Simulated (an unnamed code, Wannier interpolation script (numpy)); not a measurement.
# Strain and the Hall conductivities of MgTe

How sensitive is the Hall response of MgTe to the lattice?

Main program and level: unnamed code; PBEsol, plane waves, spinors with spin–orbit coupling; Wannier interpolation.

## (1) Starting point

It takes space group Fm-3m (No. 225, cubic). The conventional cell has a = 5.945 Å, b = 5.945 Å, c = 5.945 Å, α = 90.00°, β = 90.00°, γ = 90.00°. Nearest to Mg lie 6 Te at 2.97 Å. Nearest to Te lie 6 Mg at 2.97 Å. Farther neighbours and most contacts between anions are not listed.

The cell is taken from the Materials Project. The cell comes from a database of computed structures and need not be a phase that has been made.

## (2) Self-consistent run, the unnamed code

Without spin–orbit coupling the spin Hall conductivity of a non-magnetic crystal vanishes, so the run uses two-component states. It also sets the energy scale for the windows of the Wannier step. A path through the zone is solved too, as a test for the model.

Contents of input.yaml:

```yaml
crystal:
  lattice:
    - [0.0, 2.97239522, 2.97239522]
    - [2.97239522, 0.0, 2.97239522]
    - [2.97239522, 2.97239522, 0.0]
  atoms:
    - { symbol: Mg, position: [0.0, 0.0, 0.0] }
    - { symbol: Te, position: [0.5, 0.5, 0.5] }
kpoints:
  mp_grid: { grid: [6, 6, 6] }
  band_path:
    path:
      - [0.0, 0.0, 0.0]
      - [0.5, 0.0, 0.5]
      - [0.625, 0.25, 0.625]
      - [0.375, 0.375, 0.75]
      - [0.0, 0.0, 0.0]
      - [0.5, 0.5, 0.5]
    npoints: 15
scf:
  occupations: { method: fermi_dirac, width: 0.05 }
  n_extra_bands: 2
  max_iter: 120
hamiltonian:
  xc: pbesol
magnetization:
  noncollinear: true
  spin_orbit: true
output:
  write_bands: true
  eigenvalues: true
checkpoint:
  write: ck
```

The run is started by

```
$ dft run input.yaml --threads 2 --pin off --max-ram 5120MiB --backend cpu --events-out ev --progress --plain --runs-dir out
```

Numbers of over 12 decimals in the logs are rounded to 6 here.

The program printed:

```text
scf.n_extra_bands = 2 over 26 filled bands (N_el = 26.0): the run solves 28 bands
Engine: dft, aarch64-unknown-linux-gnu
Pseudopotentials: kind: paw_fr
Pseudopotential: Mg, paw_fr, valence charge 10, recommended cutoff 420 eV (normal), Mg.paw#standard-fr
Pseudopotential: Te, paw_fr, valence charge 16, recommended cutoff 420 eV (normal), Te.paw#standard-fr
Functional definition: PBEsol
[...]
E_closure    = 0.000000  (closes the sum)
  Σ components = -8817.892901   (vs F -8817.892901, Δ=0.00e0)
--- Band table (eV; the first three rows and the last of 16) ---
  k-point 0: bands = [... 22 lower, 7.8838, 7.8838, 7.8838, 7.8838, 9.7222, 9.7222]
  k-point 1: bands = [... 22 lower, 7.1885, 7.1885, 7.7234, 7.7234, 10.8718, 10.8718]
  k-point 2: bands = [... 22 lower, 6.8925, 6.8925, 7.4601, 7.4601, 10.8472, 10.8472]
  k-point 15: bands = [... 22 lower, 4.8377, 4.8377, 5.1361, 5.1361, 9.8838, 9.8838]
[key lines of the parts left out:]
SCF converged after 8 iterations
Magnetization: |M| = 0.0000 μB,  M = (+0.0000, +0.0000, +0.0000) μB
Free energy (F): -8817.892901 eV
Fermi energy:    7.952187 eV
```

The job ended after 5.9 s (2 threads of Arm Neoverse V2, shared host; peak memory 0.41 GiB).

Numbers from this step:

* Fermi energy: 7.952 eV
* gap, the smaller of mesh and path: 0.15 eV

The run, held to time reversal, converged; its Fermi energy lies at 7.95 eV on this program's zero.

## (3) The Wannier set

Hall sums need up to millions of k-points, far too many to solve directly. Wannier functions carry the Hamiltonian from a coarse mesh to any point. States in the frozen window are kept exactly on the mesh, and the wide outer window gives the s and p orbitals states to project on.

Trial orbitals: Te 5s and Te 5p (8 spinor functions). The windows are counted from the Fermi energy of the run before: outer to 10.0 eV above it, frozen to -3.2 eV.

input.yaml, the sections that differ from step 2:

```yaml
kpoints:
  mp_grid: { grid: [6, 6, 6] }
checkpoint:
  read: ck
output:
  wannier:
    kmesh: [4, 4, 4]
    projections: [{ species: Te, l: s, shell: 5 }, { species: Te, l: p, shell: 5 }]
    seedname: w
    disentanglement: { window: [-4.0, 17.96], frozen_window: [-4.0, 4.79] }
# crystal, scf, hamiltonian, magnetization: as in step 2
```

The program printed:

```text
[...]
Crystal: 2 atoms, lattice volume = 52.523 Å³
Basis set: ecut = 420 eV, 965 PW (Γ)
Bands: 28, of which v1, the nominal top of the filled ones, is band 26 counted from 1 (25 counted from 0)
Symmetry: 48 space group operations + 48 with time reversal
[...]
k-points: 16 of 216
Projection manifold: j_resolved (fully-relativistic pseudo-atomic orbitals)
[...]
Entropy (-TS):   -0.001306 eV (-0.653 meV/atom)
Fermi energy:    7.952179 eV
[...]
--- Band table (eV; the first three rows and the last of 16) ---
  k-point 0: bands = [... 22 lower, 7.8838, 7.8838, 7.8838, 7.8838, 9.7222, 9.7222]
  k-point 1: bands = [... 22 lower, 7.1885, 7.1885, 7.7234, 7.7234, 10.8718, 10.8718]
  k-point 2: bands = [... 22 lower, 6.8925, 6.8925, 7.4601, 7.4601, 10.8472, 10.8472]
  k-point 15: bands = [... 22 lower, 4.8377, 4.8377, 5.1361, 5.1361, 9.8838, 9.8838]
[key lines of the parts left out:]
SCF converged after 2 iterations
Magnetization: |M| = 0.0000 μB,  M = (+0.0000, +0.0000, +0.0000) μB
Free energy (F): -8817.892901 eV
```

Wall time 11 s (2 threads); peak memory 0.47 GiB.

The run wrote the overlaps, projections and energies for the next step.

## (4) Berry-phase sums

The spin Berry curvature peaks sharply where spin–orbit coupling splits states near the Fermi energy, so the sum is repeated on finer meshes, and a temperature smooths the occupation step.

A script picks the subspace from the projections, lowers the spread by a short descent, and takes spin and orbital operators from the orthonormalised projections. Pairs of states closer than 0.02 eV are damped in the spin and orbital sums (the key broadening serves the optics alone). Meshes are rounded to multiples of the Wannier mesh, and the results are averaged over the point group, which imposes its zeros and equalities. The tops of the windows are set anew from the energies on the Wannier mesh. 

Contents of berry.in:

```
seed = w
model = projections
fermi_energy = 7.95885
temperature = 300
threads = 2
meshes = 28 28 28  60 60 60  92 92 92
reduce_mesh = true
outer_window = -4.0 16.08
frozen_window = -4.0 4.80
subspace_iterations = 15
spread_steps = 150
start = atomic
broadening = 0.1
bands_file = bands.tsv
path = 0 0 0  0.5 0 0.5  0.625 0.25 0.625  0.375 0.375 0.75  0 0 0  0.5 0.5 0.5
check_window = 0.38
```

The run is started by

```
$ python berry.py berry.in
```

The program printed:

```text
Wannier interpolation of Berry-phase quantities

 bands 46, functions 8, k-points 64 (4 4 4), neighbours 8
 states in the outer window: 12 to 26; frozen: 2 to 6
 subspace: Omega_I = 11.7985 A^2 after 11 iterations; least singular value of the projections 8.16e-01; spread descent 9 steps; share on the trial orbitals 0.9917
 total spread 17.5417 A^2
   n      centre (A)                     spread (A^2)
   1    2.9724    2.9724    2.9724     1.4785
   2    2.9724    2.9724    2.9724     1.4785
   3    2.9724    2.9724    2.9724     2.4308
   4    2.9724    2.9724    2.9724     2.4308
   5    2.9724    2.9724    2.9724     2.4308
   6    2.9724    2.9724    2.9724     2.4308
[...]
sums are averaged over 96 operations of the point group (48 with time reversal)

 bands on the path within 0.38 eV of the Fermi level: miss against the run's own, r.m.s. 801.2 meV, largest 2383 meV (118 levels)
 model ready after 1 s

 anomalous Hall conductivity at the Fermi level (S/cm)
   mesh            T = 0: yz          zx          xy    |  T: yz          zx          xy       seconds   points summed
   28   28   28          0.0         0.0         0.0  |         0.0         0.0         0.0       1.1     21952
   60   60   60          0.0         0.0         0.0  |         0.0         0.0         0.0       0.5      7680
   92   92   92          0.0         0.0         0.0  |         0.0         0.0         0.0       1.2     23296
 mesh 28 28 28: spin Hall z:xy x:yz y:zx       6.6       6.6       6.6; orbital      17.7      17.7      17.7; Nernst   0.000   0.000   0.000
 mesh 60 60 60: spin Hall z:xy x:yz y:zx       6.8       6.8       6.8; orbital      18.0      18.0      18.0; Nernst   0.000   0.000   0.000
 mesh 92 92 92: spin Hall z:xy x:yz y:zx       6.8       6.8       6.8; orbital      18.0      18.0      18.0; Nernst   0.000   0.000   0.000
 largest part removed by the averaging on the shifted mesh 28 28 28 (noise of model and mesh): ahc 0, shc 0, ohc 0

 at the Fermi level, T = 300 K: states below 7.999, density of states 0.035 /eV a cell
[...]
plasma energies xx yy zz (eV):    0.160    0.160    0.160
[...]
spin Hall conductivity ((hbar/e) S/cm); rows current, columns field
   x         0.0        0.0        0.0
             0.0        0.0        6.8
             0.0       -6.8        0.0
   y         0.0        0.0       -6.8
             0.0        0.0        0.0
             6.8        0.0        0.0
   z         0.0        6.8        0.0
            -6.8        0.0        0.0
             0.0        0.0        0.0
 orbital (atom-centred) Hall conductivity ((hbar/e) S/cm); rows current, columns field
   x         0.0        0.0        0.0
             0.0        0.0       18.0
             0.0      -18.0        0.0
   y         0.0        0.0      -18.0
             0.0        0.0        0.0
            18.0        0.0        0.0
   z         0.0       18.0        0.0
           -18.0        0.0        0.0
             0.0        0.0        0.0
[...]
done after 3 s
```

Run time: 3.7 s. Hardware: 2 threads; peak memory 0.14 GiB.

The model misses the run's bands near the Fermi energy by more than 50 meV r.m.s. or 400 meV, so its sums are not taken as properties.

Read from the output:

```
least singular value of the projections            : 0.8157
miss along the path near the Fermi energy, r.m.s.  : 0.8012 eV
miss along the path near the Fermi energy, largest : 2.383 eV
```

## (5) SCF on spinors, the unnamed code

The cell is changed (volume strain +0.030, counted from the unstrained cell), and the chain is run anew.

The cell differs from the one that the last finished run ended in (a 4.204 → 4.245 Å, b 4.204 → 4.245 Å, c 4.204 → 4.245 Å).

input.yaml, the sections that differ from step 3:

```yaml
crystal:
  lattice:
    - [0.0, 3.00182679, 3.00182679]
    - [3.00182679, 0.0, 3.00182679]
    - [3.00182679, 3.00182679, 0.0]
  atoms:
    - { symbol: Mg, position: [0.0, 0.0, 0.0] }
    - { symbol: Te, position: [0.5, 0.5, 0.5] }
kpoints:
  mp_grid: { grid: [6, 6, 6] }
  band_path:
    path:
      - [0.0, 0.0, 0.0]
      - [0.5, 0.0, 0.5]
      - [0.625, 0.25, 0.625]
      - [0.375, 0.375, 0.75]
      - [0.0, 0.0, 0.0]
      - [0.5, 0.5, 0.5]
    npoints: 15
output:
  write_bands: true
  eigenvalues: true
checkpoint:
  write: ck
# scf, hamiltonian, magnetization: as in step 3
```

The run is started by

```
$ dft run input.yaml --threads 2 --pin off --max-ram 5120MiB --backend cpu --events-out ev --progress --plain --runs-dir out
```

The program printed:

```text
[...]
Crystal: 2 atoms, lattice volume = 54.099 Å³
Basis set: ecut = 420 eV, 1067 PW (Γ)
Bands: 28, of which v1, the nominal top of the filled ones, is band 26 counted from 1 (25 counted from 0)
Symmetry: 48 space group operations + 48 with time reversal
[...]
k-points: 16 of 216
Projection manifold: j_resolved (fully-relativistic pseudo-atomic orbitals)
[...]
Entropy (-TS):   -0.001430 eV (-0.715 meV/atom)
Fermi energy:    7.568562 eV
[...]
--- Band table (eV; the first three rows and the last of 16) ---
  k-point 0: bands = [... 22 lower, 7.5047, 7.5047, 7.5047, 7.5047, 9.1649, 9.1649]
  k-point 1: bands = [... 22 lower, 6.8235, 6.8235, 7.3548, 7.3548, 10.3578, 10.3578]
  k-point 2: bands = [... 22 lower, 6.5436, 6.5436, 7.1070, 7.1070, 10.4297, 10.4297]
  k-point 15: bands = [... 22 lower, 4.5682, 4.5682, 4.8572, 4.8572, 9.4549, 9.4549]
[key lines of the parts left out:]
SCF converged after 8 iterations
Magnetization: |M| = 0.0000 μB,  M = (+0.0000, +0.0000, +0.0000) μB
Free energy (F): -8817.878221 eV
```

The job ended after 6.2 s (2 threads; peak memory 0.41 GiB; 12 s of CPU time).

Numbers from this step:

```
Fermi energy                      : 7.569 eV
gap, the smaller of mesh and path : 0.139 eV
```

The run, held to time reversal, converged; its Fermi energy lies at 7.57 eV on this program's zero.

## (6) The Wannier set

The Wannier step is made anew for this run.

Trial orbitals: Te 5s and Te 5p (8 spinor functions). The windows are counted from the Fermi energy of the run before: outer to 10.0 eV above it, frozen to -3.1 eV.

input.yaml, the sections that differ from step 5:

```yaml
kpoints:
  mp_grid: { grid: [6, 6, 6] }
checkpoint:
  read: ck
output:
  wannier:
    kmesh: [4, 4, 4]
    projections: [{ species: Te, l: s, shell: 5 }, { species: Te, l: p, shell: 5 }]
    seedname: w
    disentanglement: { window: [-4.22, 17.57], frozen_window: [-4.22, 4.51] }
# crystal, scf, hamiltonian, magnetization: as in step 5
```

The program printed:

```text
[...]
Crystal: 2 atoms, lattice volume = 54.099 Å³
Basis set: ecut = 420 eV, 1067 PW (Γ)
Bands: 28, of which v1, the nominal top of the filled ones, is band 26 counted from 1 (25 counted from 0)
Symmetry: 48 space group operations + 48 with time reversal
[...]
k-points: 16 of 216
Projection manifold: j_resolved (fully-relativistic pseudo-atomic orbitals)
[...]
Entropy (-TS):   -0.001430 eV (-0.715 meV/atom)
Fermi energy:    7.568554 eV
[...]
--- Band table (eV; the first three rows and the last of 16) ---
  k-point 0: bands = [... 22 lower, 7.5047, 7.5047, 7.5047, 7.5047, 9.1649, 9.1649]
  k-point 1: bands = [... 22 lower, 6.8235, 6.8235, 7.3548, 7.3548, 10.3578, 10.3578]
  k-point 2: bands = [... 22 lower, 6.5436, 6.5436, 7.1070, 7.1070, 10.4297, 10.4297]
  k-point 15: bands = [... 22 lower, 4.5682, 4.5682, 4.8572, 4.8572, 9.4549, 9.4549]
[key lines of the parts left out:]
SCF converged after 2 iterations
Magnetization: |M| = 0.0000 μB,  M = (+0.0000, +0.0000, +0.0000) μB
Free energy (F): -8817.878221 eV
```

It took 13 s on 2 threads; peak memory 0.46 GiB.

The run wrote the overlaps, projections and energies for the next step.

## (7) Sums over the zone

The script again builds its own model from the overlaps and sums it.

Contents of berry.in:

```
seed = w
model = projections
fermi_energy = 7.57403
temperature = 300
threads = 2
meshes = 28 28 28  60 60 60  92 92 92
reduce_mesh = true
outer_window = -4.22 15.72
frozen_window = -4.22 4.52
subspace_iterations = 15
spread_steps = 150
start = atomic
broadening = 0.2
bands_file = bands.tsv
path = 0 0 0  0.5 0 0.5  0.625 0.25 0.625  0.375 0.375 0.75  0 0 0  0.5 0.5 0.5
check_window = 0.37
```

The run is started by

```
$ python berry.py berry.in
```

The program printed:

```text
Wannier interpolation of Berry-phase quantities

 bands 46, functions 8, k-points 64 (4 4 4), neighbours 8
 states in the outer window: 12 to 26; frozen: 2 to 6
 subspace: Omega_I = 11.9853 A^2 after 11 iterations; least singular value of the projections 8.22e-01; spread descent 9 steps; share on the trial orbitals 0.9912
 total spread 17.7454 A^2
   n      centre (A)                     spread (A^2)
   1    3.0018    3.0018    3.0018     1.4783
   2    3.0018    3.0018    3.0018     1.4783
   3    3.0018    3.0018    3.0018     2.4648
   4    3.0018    3.0018    3.0018     2.4648
   5    3.0018    3.0018    3.0018     2.4648
   6    3.0018    3.0018    3.0018     2.4648
[...]
sums are averaged over 96 operations of the point group (48 with time reversal)

 bands on the path within 0.37 eV of the Fermi level: miss against the run's own, r.m.s. 755.2 meV, largest 2289 meV (122 levels)
 model ready after 1 s

 anomalous Hall conductivity at the Fermi level (S/cm)
   mesh            T = 0: yz          zx          xy    |  T: yz          zx          xy       seconds   points summed
   28   28   28          0.0         0.0         0.0  |         0.0         0.0         0.0       1.2     21952
   60   60   60          0.0         0.0         0.0  |         0.0         0.0         0.0       0.5      7680
   92   92   92          0.0         0.0         0.0  |         0.0         0.0         0.0       1.6     23296
 mesh 28 28 28: spin Hall z:xy x:yz y:zx       7.9       7.9       7.9; orbital      21.3      21.3      21.3; Nernst   0.000   0.000   0.000
 mesh 60 60 60: spin Hall z:xy x:yz y:zx       8.3       8.3       8.3; orbital      22.0      22.0      22.0; Nernst   0.000   0.000   0.000
 mesh 92 92 92: spin Hall z:xy x:yz y:zx       8.2       8.2       8.2; orbital      21.8      21.8      21.8; Nernst   0.000   0.000   0.000
 largest part removed by the averaging on the shifted mesh 28 28 28 (noise of model and mesh): ahc 0, shc 0, ohc 0

 at the Fermi level, T = 300 K: states below 7.999, density of states 0.044 /eV a cell
[...]
plasma energies xx yy zz (eV):    0.176    0.176    0.176
[...]
spin Hall conductivity ((hbar/e) S/cm); rows current, columns field
   x         0.0        0.0        0.0
             0.0        0.0        8.2
             0.0       -8.2        0.0
   y         0.0        0.0       -8.2
             0.0        0.0        0.0
             8.2        0.0        0.0
   z         0.0        8.2        0.0
            -8.2        0.0        0.0
             0.0        0.0        0.0
 orbital (atom-centred) Hall conductivity ((hbar/e) S/cm); rows current, columns field
   x         0.0        0.0        0.0
             0.0        0.0       21.8
             0.0      -21.8        0.0
   y         0.0        0.0      -21.8
             0.0        0.0        0.0
            21.8        0.0        0.0
   z         0.0       21.8        0.0
           -21.8        0.0        0.0
             0.0        0.0        0.0
[...]
done after 4 s
```

The job ended after 4.4 s (2 threads; peak memory 0.14 GiB).

The model misses the run's bands near the Fermi energy by more than 50 meV r.m.s. or 400 meV, so its sums are not taken as properties.

Read from the output:

- least singular value of the projections: 0.8218
- miss along the path near the Fermi energy, r.m.s.: 0.7552 eV
- miss along the path near the Fermi energy, largest: 2.289 eV

## (8) The state with spin–orbit coupling, the unnamed code

The cell is changed (axial strain -0.040, counted from the unstrained cell), and the chain is run anew.

The cell differs from the one that the last finished run ended in (a 4.245 → 4.165 Å, b 4.245 → 4.165 Å, c 4.245 → 4.290 Å, α 60.0 → 59.0°, β 60.0 → 59.0°, γ 60.0 → 62.0°).

input.yaml, the sections that differ from step 6:

```yaml
crystal:
  lattice:
    - [0.0, 3.03368817, 2.85349941]
    - [3.03368817, 0.0, 2.85349941]
    - [3.03368817, 3.03368817, 0.0]
  atoms:
    - { symbol: Mg, position: [0.0, 0.0, 0.0] }
    - { symbol: Te, position: [0.5, 0.5, 0.5] }
kpoints:
  mp_grid: { grid: [6, 6, 6] }
  band_path:
    path:
      - [0.0, 0.0, 0.0]
      - [0.0, 0.5, 0.5]
      - [0.25, 0.75, 0.5]
      - [0.0, 0.5, 0.0]
      - [0.0, 0.0, 0.0]
      - [0.5, 0.5, 0.0]
    npoints: 15
output:
  write_bands: true
  eigenvalues: true
checkpoint:
  write: ck
# scf, hamiltonian, magnetization: as in step 6
```

The run is started by

```
$ dft run input.yaml --threads 2 --pin off --max-ram 5120MiB --backend cpu --events-out ev --progress --plain --runs-dir out
```

The program printed:

```text
[...]
Crystal: 2 atoms, lattice volume = 52.523 Å³
Basis set: ecut = 420 eV, 1009 PW (Γ)
Bands: 28, of which v1, the nominal top of the filled ones, is band 26 counted from 1 (25 counted from 0)
Symmetry: 16 space group operations + 16 with time reversal
[...]
k-points: 30 of 216
Projection manifold: j_resolved (fully-relativistic pseudo-atomic orbitals)
[...]
Entropy (-TS):   -0.000815 eV (-0.407 meV/atom)
Fermi energy:    7.948483 eV
[...]
--- Band table (eV; the first three rows and the last of 30) ---
  k-point 0: bands = [... 22 lower, 7.7787, 7.7787, 8.0046, 8.0046, 9.7316, 9.7316]
  k-point 1: bands = [... 22 lower, 7.1794, 7.1794, 7.7233, 7.7233, 10.8767, 10.8767]
  k-point 2: bands = [... 22 lower, 6.8735, 6.8735, 7.4488, 7.4488, 10.8153, 10.8153]
  k-point 29: bands = [... 22 lower, 5.3905, 5.3905, 5.7881, 5.7881, 7.8617, 7.8617]
[key lines of the parts left out:]
SCF converged after 6 iterations
Magnetization: |M| = 0.0000 μB,  M = (+0.0000, +0.0000, +0.0000) μB
Free energy (F): -8817.865152 eV
```

Elapsed: 8.2 s, on 2 threads; peak memory 0.43 GiB; 16 s of CPU time.

Numbers from this step:

- Fermi energy: 7.948 eV

The run, held to time reversal, converged; its Fermi energy lies at 7.95 eV on this program's zero.

(Part 1 of 2 ends here.)

[Logs and program files are shortened in this print: banners, set-up blocks, solver, clock and traceback lines can be left out without a mark of their own.]

[Logs are printed without paths, hosts, clocks, repeated set-up lines and the standing remarks that a program may print on its own settings, such as how far it seeks lower states.]

[Hosts, paths, dates, database ids (printed as entryN), source tags and the programs' standing remarks are cut or masked in the printed files.]

[Where a cell is said to come from a database of computed structures, the database is the Materials Project.]

[Lattice constants of own cells that a recipe calls measured were typed without a cited source.]
